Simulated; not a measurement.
# BaMgMnO3: which magnetic order is lowest

Does BaMgMnO3 prefer parallel or opposed moments?

Main program and level: unnamed code; LDA with U = 5.2 eV on Mn d; plane-wave spin-polarised DFT, collinear, default PAW files, self-consistent single point.

## (1) Set-up

The structure is triclinic, space group P1 (No. 1). The conventional cell has a = 3.704 Å, b = 4.274 Å, c = 5.845 Å, α = 108.59°, β = 105.23°, γ = 90.43°. Ba has 9 O at 2.78 to 3.50 Å and 4 Mn at 3.26 to 3.54 Å and 5 Mg at 3.34 to 3.54 Å nearest. Nearest to Mg lie 5 O at 1.99 to 2.16 Å. Nearest to Mn lie 5 O at 2.06 to 2.18 Å. O has 1 Mg at 1.99 Å and 1 Mn at 2.06 Å and 4 Ba at 2.79 to 2.85 Å nearest. O has 2 Mn at 2.13 to 2.18 Å and 2 Mg at 2.13 to 2.16 Å and 2 Ba at 2.78 to 2.91 Å nearest. Nearest to O lie 2 Mg at 2.06 to 2.07 Å and 2 Mn at 2.16 to 2.18 Å and 3 Ba at 2.94 to 3.50 Å. Farther neighbours and most contacts between anions are not listed.

## (2) Order 1, typed as ferro +

The first start has every moment pointing the same way.

input.yaml reads:

```yaml
crystal:
  lattice:
    - [3.7035842268, 0.0, 0.0]
    - [-0.0318933552, 4.2734739909, 0.0]
    - [-1.535797626, -1.874973846, 5.3183752021]
  atoms:
    - { symbol: Ba, position: [0.63828392, 0.62964222, 0.47325366] }
    - { symbol: Mg, position: [0.31433538, 0.31461145, 0.84428738] }
    - { symbol: Mn, position: [0.93146513, 0.93618644, 0.08555242], spin: 4.5 }
    - { symbol: O, position: [0.14219443, 0.13432995, 0.4702533] }
    - { symbol: O, position: [0.33701527, 0.8323581, 0.87856557] }
    - { symbol: O, position: [0.88670587, 0.40287185, 0.01475466] }
magnetization:
  spin_polarized: true
kpoints:
  mp_grid: { grid: [10, 8, 6] }
hamiltonian:
  xc: lda
  hubbard:
    sites: [{ species: Mn, l: d, u_eff: 5.2 }]
    projectors: ortho-atomic
scf:
  occupations: { method: fermi_dirac, width: 0.1 }
checkpoint:
  write: ground.run
  compress: false
  write_wavefunctions: false
  write_every: 100000
```

Started as:

```bash
$ dft run input.yaml --threads 4 --pin off --max-ram 8192MiB --backend cpu --events-out ev --progress --plain --runs-dir out
```

Numbers of over 12 decimals in the logs are rounded to 6 here.

What it wrote:

```text
Engine: dft, aarch64-unknown-linux-gnu
Pseudopotentials: kind: paw
Pseudopotential: Ba, paw, valence charge 10, recommended cutoff 420 eV (normal), Ba.paw
Pseudopotential: Mg, paw, valence charge 10, recommended cutoff 420 eV (normal), Mg.paw
Pseudopotential: Mn, paw, valence charge 15, recommended cutoff 420 eV (normal), Mn.paw
Pseudopotential: O, paw, valence charge 6, recommended cutoff 420 eV (normal), O.paw
Functional definition: SPW92
  exchange = slater_x
  correlation = pw_c
Crystal: 6 atoms, lattice volume = 84.175 Å³
Basis set: ecut = 420 eV, 1643 PW (Γ)
Bands: 35, of which v1, the nominal top of the filled ones, is band 27 counted from 1 (26 counted from 0)
Symmetry: 1 space group operations
Space group: P1 (ITA 1), of the structure as read, at distance tolerance 4.4e-5 Å
Magnetic group: BNS 1.1 (UNI 1), of the structure as read, at distance tolerance 4.4e-5 Å
k-points: 244 of 480 (time reversal used)
Non-local potential: Ba, projectors of the file, l = 0: 3, l = 1: 2, l = 2: 2, l = 3: 2
Non-local potential: Mg, projectors of the file, l = 0: 3, l = 1: 2, l = 2: 1
Non-local potential: Mn, projectors of the file, l = 0: 3, l = 1: 2, l = 2: 3, l = 3: 1
Non-local potential: O, projectors of the file, l = 0: 2, l = 1: 2, l = 2: 1
PAW form: soft (Blöchl's): semilocal exchange-correlation on the pseudo side does not see the compensation charge
PAW frozen core: Ba, regenerated for the run's functional, and the local potential with it (the file was generated under x = pbe(κ = 0.804, μ = 0.219515), c = pbe(β = 0.066725))
PAW frozen core: Mg, regenerated for the run's functional, and the local potential with it (the file was generated under x = pbe(κ = 0.804, μ = 0.219515), c = pbe(β = 0.066725))
PAW frozen core: Mn, regenerated for the run's functional, and the local potential with it (the file was generated under x = pbe(κ = 0.804, μ = 0.219515), c = pbe(β = 0.066725))
PAW frozen core: O, regenerated for the run's functional, and the local potential with it (the file was generated under x = pbe(κ = 0.804, μ = 0.219515), c = pbe(β = 0.066725))
PAW one-centre angular grid: Ba, 194 points (default); XC on 64 Gauss nodes
PAW one-centre angular grid: Mg, 110 points (default); XC on 64 Gauss nodes
PAW one-centre angular grid: Mn, 590 points (default); XC on 64 Gauss nodes
PAW one-centre angular grid: O, 110 points (default); XC on 64 Gauss nodes
Initial density: superposition of atomic densities (chi_scale 0.1, normalization cell, long waves kept (reshape's long-wave potential 0.02 eV rms))
Starting moments: Σ|m| = 4.5 μB on 1 of 6 sites
Initial wavefunctions: pseudopotential atomic-orbital guess
Functional: x = slater, c = lda
SCF iter   1: F=—  HF=-13194.220603 eV  |F-HF|=—  |Δ(HF+E_count)|=         —  Δρ=6.17e-2 (↑6.17e-2 ↓5.50e-2)  dr2=9.38e0  dr2_m=2.02e-1  M=4.997 μB ∫|m|=4.997 μB  β_m=1.00  ethr=3.10e-3  ⟨swp⟩=9.7  Hψ=88498  notcnv=0
preconditioner: auto → Resta (q_TF=auto, 2.526 Å⁻¹)  ε∞=5.5  [insulator: Δε(μ)=0.436 eV  Ē_g=11.333 eV  σ=0.100 eV  W_gap=0.77  n_scr=28 (ndim 8)  ℏωp=23.9 eV  f_vac=0.000  D(μ)=0.03/eV (n_scr^D=0)  ε∞_Penn≈5.5]
spin=Collinear: Resta preconditioning applied to the charge; magnetization (m = ρ↑ − ρ↓) channel mixes plain (no charge-response kernel on spin).
SCF iter   2: F=—  HF=-13192.585219 eV  |F-HF|=—  |Δ(HF+E_count)|=    1.64e0  Δρ=2.46e-2 (↑2.46e-2 ↓1.54e-2)  dr2=1.32e0  dr2_m=6.46e-2  M=5.000 μB ∫|m|=5.001 μB  β_m=1.00  ethr=3.10e-3  ⟨swp⟩=3.5  Hψ=41029  notcnv=0  defer=454
SCF iter   3: F=—  HF=-13192.422875 eV  |F-HF|=—  |Δ(HF+E_count)|=   1.62e-1  Δρ=1.03e-2 (↑1.03e-2 ↓9.57e-3)  dr2=4.76e-1  dr2_m=3.23e-3  M=5.000 μB ∫|m|=5.003 μB  β_m=1.00  ethr=2.49e-3  ⟨swp⟩=3.5  Hψ=29075  notcnv=0  defer=450
SCF iter   4: F=—  HF=-13192.372068 eV  |F-HF|=—  |Δ(HF+E_count)|=   5.08e-2  Δρ=5.08e-3 (↑5.08e-3 ↓3.06e-3)  dr2=4.30e-2  dr2_m=2.25e-3  M=5.000 μB ∫|m|=5.005 μB  β_m=0.30  ethr=8.97e-4  ⟨swp⟩=5.2  Hψ=37777  notcnv=0  defer=464
SCF iter   5: F=—  HF=-13192.395330 eV  |F-HF|=—  |Δ(HF+E_count)|=   2.33e-2  Δρ=2.15e-3 (↑2.15e-3 ↓1.66e-3)  dr2=1.06e-2  dr2_m=3.46e-4  M=5.000 μB ∫|m|=5.005 μB  β_m=1.00  ethr=8.11e-5  ⟨swp⟩=2.2  Hψ=35266  notcnv=0  defer=569
SCF iter   6: F=—  HF=-13192.407920 eV  |F-HF|=—  |Δ(HF+E_count)|=   1.26e-2  Δρ=8.26e-4 (↑8.26e-4 ↓6.67e-4)  dr2=1.14e-3  dr2_m=3.99e-5  M=5.000 μB ∫|m|=5.005 μB  β_m=1.00  ethr=1.99e-5  ⟨swp⟩=2.6  Hψ=28900  notcnv=0  defer=575
SCF iter   7: F=—  HF=-13192.413642 eV  |F-HF|=—  |Δ(HF+E_count)|=   5.72e-3  Δρ=3.11e-4 (↑2.98e-4 ↓3.11e-4)  dr2=1.74e-4  dr2_m=1.54e-6  M=5.000 μB ∫|m|=5.005 μB  β_m=1.00  ethr=2.14e-6  ⟨swp⟩=2.0  Hψ=30996  notcnv=0  defer=575
SCF iter   8: F=—  HF=-13192.416865 eV  |F-HF|=—  |Δ(HF+E_count)|=   3.22e-3  Δρ=1.71e-4 (↑1.71e-4 ↓1.32e-4)  dr2=5.17e-5  dr2_m=9.96e-7  M=5.000 μB ∫|m|=5.005 μB  β_m=0.30  ethr=3.29e-7  ⟨swp⟩=2.5  Hψ=29646  notcnv=0  defer=575
Mixer restart at iter 8: flushing history
spin-set hold released at iteration 8 (site moments contracting): the magnetisation degrees of freedom join the quasi-Newton model from the next iteration; the mixer history was flushed
SCF iter   9: F=—  HF=-13192.418395 eV  |F-HF|=—  |Δ(HF+E_count)|=   1.53e-3  Δρ=1.72e-4 (↑1.72e-4 ↓1.03e-4)  dr2=4.13e-5  dr2_m=1.97e-6  M=5.000 μB ∫|m|=5.005 μB  β_m=0.65  ethr=9.76e-8  ⟨swp⟩=2.0  Hψ=24875  notcnv=0  defer=575
SCF iter  10: F=—  HF=-13192.419884 eV  |F-HF|=—  |Δ(HF+E_count)|=   1.49e-3  Δρ=7.76e-5 (↑7.76e-5 ↓3.21e-5)  dr2=6.24e-6  dr2_m=6.62e-7  M=5.000 μB ∫|m|=5.005 μB  β_m=0.57  ethr=7.80e-8  ⟨swp⟩=2.1  Hψ=27589  notcnv=0  defer=575
SCF iter  11: F=—  HF=-13192.419882 eV  |F-HF|=—  |Δ(HF+E_count)|=   1.76e-6  Δρ=1.55e-5 (↑1.55e-5 ↓1.39e-5)  dr2=8.92e-7  dr2_m=5.47e-8  M=5.000 μB ∫|m|=5.005 μB  β_m=0.79  ethr=1.18e-8  ⟨swp⟩=2.0  Hψ=26100  notcnv=0  defer=575
SCF iter  12: F=—  HF=-13192.419882 eV  |F-HF|=—  |Δ(HF+E_count)|=   8.15e-8  Δρ=8.67e-6 (↑8.47e-6 ↓8.67e-6)  dr2=3.34e-7  dr2_m=6.45e-9  M=5.000 μB ∫|m|=5.005 μB  β_m=0.89  ethr=1.68e-9  ⟨swp⟩=2.3  Hψ=28018  notcnv=0  defer=575
SCF iter  13: F=—  HF=-13192.419882 eV  |F-HF|=—  |Δ(HF+E_count)|=   3.88e-8  Δρ=7.24e-6 (↑7.15e-6 ↓7.24e-6)  dr2=1.52e-7  dr2_m=1.54e-10  M=5.000 μB ∫|m|=5.005 μB  β_m=0.74  ethr=6.29e-10  ⟨swp⟩=2.0  Hψ=25284  notcnv=0  defer=575
SCF iter  14: F=-13192.419882 eV  HF=-13192.419882 eV  |F-HF|=2.52e-9  |Δ(HF+E_count)|=   3.56e-8  Δρ=1.82e-6 (↑1.82e-6 ↓1.26e-6)  dr2=6.88e-9  dr2_m=3.00e-10  M=5.000 μB ∫|m|=5.005 μB  ethr=1.89e-10  ⟨swp⟩=11.4  Hψ=64773  notcnv=0
SCF 1 converged in 14 iterations: F = -13192.419882 eV  dr2 = 6.88e-9
  greatest PAW one-centre occupation: 1.005 electrons in one spin orbital (limit 2), on the Mn atom at site 2 (counted from 0), in its partial waves of l = 1
SCF converged after 14 iterations
Magnetization: 5.0000 μB (29.0000 up, 24.0000 down)
Absolute magnetization: 5.0053 μB (∫|ρ↑−ρ↓|, with the PAW one-centre terms)
Spin contamination: 0.0085 ħ² per cell (⟨S²⟩ above its minimum at these occupations)
Per-site moments (μB) at R_I (Å): [(0.011574, 1.144787), (0.00187507, 0.821403), (4.040364, 0.848928), (0.035701, 0.821403), (0.067293, 0.878824), (0.057498, 0.849566)]
Free energy (F): -13192.419882 eV
Harris-Foulkes:  -13192.419882 eV  (|F-HF|=2.52e-9)
Internal energy: -13192.419814 eV  (E = F + TS)
E sigma→0 (E₀):  -13192.419848 eV
Entropy (-TS):   -0.000068 eV (-0.011 meV/atom)
Fermi energy:    10.868876 eV
--- Per-component energies (eV) ---
  E_band       = -610.024802
  E_kinetic    = 1067.783057
  E_local      = -5318.860520  (includes V_loc(G=0)·N_el)
  E_nonlocal   = 562.864139
  E_hartree    = 2085.750448
  E_xc         = -526.119200
  E_vxc        = -598.385007  (∫ρ·V_xc dr)
  E_hubbard    = 0.876909  (on-site DFT+U / exact-exchange correction)
  E_vhub       = -12.000528  (the Hubbard potential's part of the band-sum identity)
  E_paw        = -7017.694450  (= ΣΔE_a)
  E_vpaw       = -482.933170  (= ΣTr[D̂ρ^β])
  E_aug_tail   = 0.007428  (compensation charges beyond the density's cutoff)
  E_ewald      = -4048.135338
  E_core_change = 1.107712  (= ΣΔE_core)
  E_smearing   = -0.000068  (= −TS)
  E_closure    = 0.000000  (closes the sum)
  Σ components = -13192.419882   (vs F -13192.419882, Δ=0.00e0)
Occupation matrices written to <dir>
```

Wall time 53 s (4 threads of Arm Neoverse V2, shared host); peak memory 1.3 GiB.

Reading the cycles: dr2 is the Hartree energy of the density residual (eV), the measure of convergence; HF is the Harris–Foulkes estimate of the energy, which meets the free energy F at convergence.

Site moment by atom:

```csv
atom,site moment (μB)
Ba1,0.01
Mg2,0.00
Mn3,4.04
O4,0.04
O5,0.07
O6,0.06
```

The run ends ferromagnetic, with moments up to 4.04 μB.

## (3) Order 2, typed as antiferro q=(1/2,1/2,1/2) +−

Wavevectors q are in fractions of the reciprocal vectors of the first cell as typed.

Now an order with opposed moments, at the same cutoff and smearing.

The shells start from the occupation matrices of the lowest run so far, in the hope that the orders share one orbital state.

The cell is doubled to 12 atoms to hold this order.

input.yaml reads:

```yaml
crystal:
  lattice:
    - [7.4071684536, 0.0, 0.0]
    - [3.6716908716, 4.2734739909, 0.0]
    - [2.1677866008, -1.874973846, 5.3183752021]
  atoms:
    - { symbol: Ba, position: [0.76769402, 0.62964222, 0.47325366] }
    - { symbol: Ba, position: [0.26769402, 0.62964222, 0.47325366] }
    - { symbol: Mg, position: [0.577718275, 0.31461145, 0.84428738] }
    - { symbol: Mg, position: [0.077718275, 0.31461145, 0.84428738] }
    - { symbol: Mn, position: [0.954863135, 0.93618644, 0.08555242], spin: 4.5 }
    - { symbol: Mn, position: [0.454863135, 0.93618644, 0.08555242], spin: -4.5 }
    - { symbol: O, position: [0.76880559, 0.13432995, 0.4702533] }
    - { symbol: O, position: [0.26880559, 0.13432995, 0.4702533] }
    - { symbol: O, position: [0.3130458, 0.8323581, 0.87856557] }
    - { symbol: O, position: [0.8130458, 0.8323581, 0.87856557] }
    - { symbol: O, position: [0.23453968, 0.40287185, 0.01475466] }
    - { symbol: O, position: [0.73453968, 0.40287185, 0.01475466] }
magnetization:
  spin_polarized: true
kpoints:
  mp_grid: { grid: [6, 8, 6] }
hamiltonian:
  xc: lda
  hubbard:
    occupation_matrices:
      a2_more:
        matrix:
          - [0.9877, 0.0016, 0.001, 0.0014, -0.0001]
          - [0.0016, 0.9898, -0.0004, -0.0018, 0.0]
          - [0.001, -0.0004, 0.9956, -0.0004, -0.0003]
          - [0.0014, -0.0018, -0.0004, 0.9934, -0.0001]
          - [-0.0001, 0.0, -0.0003, -0.0001, 0.9973]
      a2_less:
        matrix:
          - [0.0816, -0.0037, -0.0035, 0.0182, 0.0006]
          - [-0.0037, 0.0674, 0.0003, 0.001, -0.0019]
          - [-0.0035, 0.0003, 0.0463, -0.0013, -0.0011]
          - [0.0182, 0.001, -0.0013, 0.0976, 0.0006]
          - [0.0006, -0.0019, -0.0011, 0.0006, 0.0333]
    sites:
      - { site: 4, l: d, u_eff: 5.2, starting_ns: [{ spin: up, occupation_matrix: a2_more }, { spin: down, occupation_matrix: a2_less }] }
      - { site: 5, l: d, u_eff: 5.2, starting_ns: [{ spin: up, occupation_matrix: a2_less }, { spin: down, occupation_matrix: a2_more }] }
    projectors: ortho-atomic
scf:
  occupations: { method: fermi_dirac, width: 0.1 }
  lower_state_search: "off"
checkpoint:
  write: ground.run
  compress: false
  write_wavefunctions: false
  write_every: 100000
output:
  write_density: true
  write_potential: true
  elf: true
  volumetric_format: npy
```

What it wrote:

```text
[...]
Crystal: 12 atoms, lattice volume = 168.350 Å³
Basis set: ecut = 420 eV, 3287 PW (Γ)
Bands: 70, of which v1, the nominal top of the filled ones, is band 53 counted from 1 (52 counted from 0)
Symmetry: 1 space group operations
[...]
k-points: 148 of 288 (time reversal used)
[...]
Starting moments: Σ|m| = 9 μB on 2 of 12 sites
Starting magnetic order: antiferromagnet; a translation exchanges its spin sublattices: spin-degenerate at every k-point
[...]
SCF iter   1: F=—  HF=-26388.831514 eV  |F-HF|=—  |Δ(HF+E_count)|=         —  Δρ=6.02e-2 (↑6.02e-2 ↓6.02e-2)  dr2=2.10e1  dr2_m=2.26e-1  M=0.000 μB ∫|m|=9.096 μB  β_m=1.00  ethr=3.10e-3  ⟨swp⟩=10.0  Hψ=50244  notcnv=0  defer=114
[...]
SCF iter  14: F=-26384.907042 eV  HF=-26384.907042 eV  |F-HF|=4.89e-9  |Δ(HF+E_count)|=   8.49e-8  Δρ=1.61e-6 (↑1.61e-6 ↓1.61e-6)  dr2=1.42e-8  dr2_m=8.31e-10  M=0.000 μB ∫|m|=9.642 μB  ethr=9.43e-11  ⟨swp⟩=13.3  Hψ=52214  notcnv=0
SCF 1 converged in 14 iterations: F = -26384.907042 eV  dr2 = 1.42e-8
[...]
SCF converged after 14 iterations
Magnetization: 0.0000 μB (53.0000 up, 53.0000 down)
Absolute magnetization: 9.6470 μB (∫|ρ↑−ρ↓|, with the PAW one-centre terms)
[...]
Per-site moments (μB) at R_I (Å): [(0.00161951, 1.144787), (-0.00161951, 1.144787), (0.00100626, 0.821403), (-0.00100626, 0.821403), (4.019917, 0.848928), (-4.019917, 0.848928), (0.031176, 0.821403), (-0.031176, 0.821403), (0.00750652, 0.878824), (-0.00750652, 0.878824), (-0.00354764, 0.849566), (0.00354764, 0.849566)]
Free energy (F): -26384.907042 eV
[...]
Internal energy: -26384.907037 eV  (E = F + TS)
E sigma→0 (E₀):  -26384.907040 eV
Entropy (-TS):   -0.000005 eV (-0.000 meV/atom)
Fermi energy:    10.589790 eV
[...]
--- Specified on-site occupations, and those of the state reported ---
  electrons in the specified blocks: 10.5800 specified, 10.6050 found
  site 5 (l=d) ↑: largest change of an orbital's occupation 0.0060; electrons 0.3262 specified, 0.3423 found; spectral distance 0.0082
  site 4 (l=d) ↓: largest change of an orbital's occupation 0.0060; electrons 0.3262 specified, 0.3423 found; spectral distance 0.0082
[...]
--- Band table (eV; the first three rows and the last of 296) ---
  k-point 0 ↑: bands = [... 49 lower, 8.3681, 8.4867, 8.5735, 9.3357, 11.4612, 12.3299, 12.9057, 13.4678, ... 13 higher]
  k-point 1 ↑: bands = [... 49 lower, 8.2427, 8.4592, 8.5248, 9.3263, 11.7705, 12.5267, 12.8375, 13.4748, ... 13 higher]
  k-point 2 ↑: bands = [... 49 lower, 8.1581, 8.3907, 8.5133, 9.3025, 11.8735, 12.5316, 13.2966, 13.4424, ... 13 higher]
  k-point 147 ↓: bands = [... 49 lower, 8.1436, 8.2060, 8.3636, 9.2489, 13.0424, 13.1313, 13.5818, 13.7577, ... 13 higher]
Occupation matrices written to <dir>
```

Wall time 81 s (4 threads); peak memory 2.3 GiB.

Site moment by atom:

```csv
atom,site moment (μB)
Ba1,0.00
Ba2,0.00
Mg3,0.00
Mg4,0.00
Mn5,4.02
Mn6,-4.02
O7,0.03
O8,-0.03
O9,0.01
O10,-0.01
O11,0.00
O12,0.00
```

The run ends antiferromagnetic, with moments up to 4.02 μB, 5.61 meV an atom below the first run in free energy.

## (4) Start 3: antiferro q=(0,1/2,1/2) +−

The density is converged from the given moments; the state reached depends on that start.

The shells start from the occupation matrices of the lowest run so far, in the hope that the orders share one orbital state.

This order needs a doubled cell of 12 atoms.

This run holds the same structure in another cell (a 7.407 → 3.704 Å, b 5.634 → 8.547 Å, α 90.1 → 66.5°, β 69.0 → 105.0°, γ 49.3 → 90.4°).

input.yaml reads:

```yaml
crystal:
  lattice:
    - [3.7035842268, 0.0, 0.0]
    - [-0.0637867104, 8.5469479818, 0.0]
    - [-1.5676909812, 2.3985001449, 5.3183752021]
  atoms:
    - { symbol: Ba, position: [0.63828392, 0.07819428, 0.47325366] }
    - { symbol: Ba, position: [0.63828392, 0.57819428, 0.47325366] }
    - { symbol: Mg, position: [0.31433538, 0.735162035, 0.84428738] }
    - { symbol: Mg, position: [0.31433538, 0.235162035, 0.84428738] }
    - { symbol: Mn, position: [0.93146513, 0.42531701, 0.08555242], spin: 4.5 }
    - { symbol: Mn, position: [0.93146513, 0.92531701, 0.08555242], spin: -4.5 }
    - { symbol: O, position: [0.14219443, 0.832038325, 0.4702533] }
    - { symbol: O, position: [0.14219443, 0.332038325, 0.4702533] }
    - { symbol: O, position: [0.33701527, 0.976896265, 0.87856557] }
    - { symbol: O, position: [0.33701527, 0.476896265, 0.87856557] }
    - { symbol: O, position: [0.88670587, 0.194058595, 0.01475466] }
    - { symbol: O, position: [0.88670587, 0.694058595, 0.01475466] }
magnetization:
  spin_polarized: true
kpoints:
  mp_grid: { grid: [9, 4, 6] }
hamiltonian:
  xc: lda
  hubbard:
    occupation_matrices:
      a2_more:
        matrix:
          - [0.9868, 0.0016, 0.001, 0.001, -0.0001]
          - [0.0016, 0.9879, -0.0005, -0.0016, 0.0001]
          - [0.001, -0.0005, 0.9952, -0.0003, -0.0004]
          - [0.001, -0.0016, -0.0003, 0.9933, 0.0]
          - [-0.0001, 0.0001, -0.0004, 0.0, 0.997]
      a2_less:
        matrix:
          - [0.0847, -0.0035, -0.0036, 0.0204, 0.0006]
          - [-0.0035, 0.0723, 0.0003, 0.0007, -0.0021]
          - [-0.0036, 0.0003, 0.0493, -0.0015, -0.0013]
          - [0.0204, 0.0007, -0.0015, 0.102, 0.0005]
          - [0.0006, -0.0021, -0.0013, 0.0005, 0.034]
    sites:
      - { site: 4, l: d, u_eff: 5.2, starting_ns: [{ spin: up, occupation_matrix: a2_more }, { spin: down, occupation_matrix: a2_less }] }
      - { site: 5, l: d, u_eff: 5.2, starting_ns: [{ spin: up, occupation_matrix: a2_less }, { spin: down, occupation_matrix: a2_more }] }
    projectors: ortho-atomic
scf:
  occupations: { method: fermi_dirac, width: 0.1 }
  lower_state_search: "off"
checkpoint:
  write: ground.run
  compress: false
  write_wavefunctions: false
  write_every: 100000
```

What it wrote:

```text
[...]
Crystal: 12 atoms, lattice volume = 168.350 Å³
Basis set: ecut = 420 eV, 3283 PW (Γ)
Bands: 70, of which v1, the nominal top of the filled ones, is band 53 counted from 1 (52 counted from 0)
Symmetry: 1 space group operations
[...]
k-points: 110 of 216 (time reversal used)
[...]
Starting moments: Σ|m| = 9 μB on 2 of 12 sites
[...]
Free energy (F): -26384.868905 eV
[...]
Internal energy: -26384.868898 eV  (E = F + TS)
E sigma→0 (E₀):  -26384.868902 eV
Entropy (-TS):   -0.000007 eV (-0.001 meV/atom)
Fermi energy:    10.611180 eV
[...]
--- Specified on-site occupations, and those of the state reported ---
  electrons in the specified blocks: 10.6050 specified, 10.5951 found
[...]
Occupation matrices written to <dir>
[key lines of the parts left out:]
SCF converged after 14 iterations
Magnetization: 0.0000 μB (53.0000 up, 53.0000 down)
```

It took 51 s on 4 threads; peak memory 1.9 GiB.

Site moment by atom:

```csv
atom,site moment (μB)
Ba1,0.00
Ba2,0.00
Mg3,0.00
Mg4,0.00
Mn5,4.03
Mn6,-4.03
O7,-0.03
O8,0.03
O9,-0.06
O10,0.06
O11,0.00
O12,0.00
```

The run ends antiferromagnetic, with moments up to 4.03 μB, 2.43 meV an atom below the first run in free energy.

(Part 1 of 2 ends here.)

[Logs and program files are shortened in this print: banners, set-up blocks, solver, clock and traceback lines can be left out without a mark of their own.]

[Logs are printed without paths, hosts, clocks, repeated set-up lines and the standing remarks that a program may print on its own settings, such as how far it seeks lower states.]

[Hosts, paths, dates, database ids (printed as entryN), source tags and the programs' standing remarks are cut or masked in the printed files.]

[Where a cell is said to come from a database of computed structures, the database is the Materials Project.]
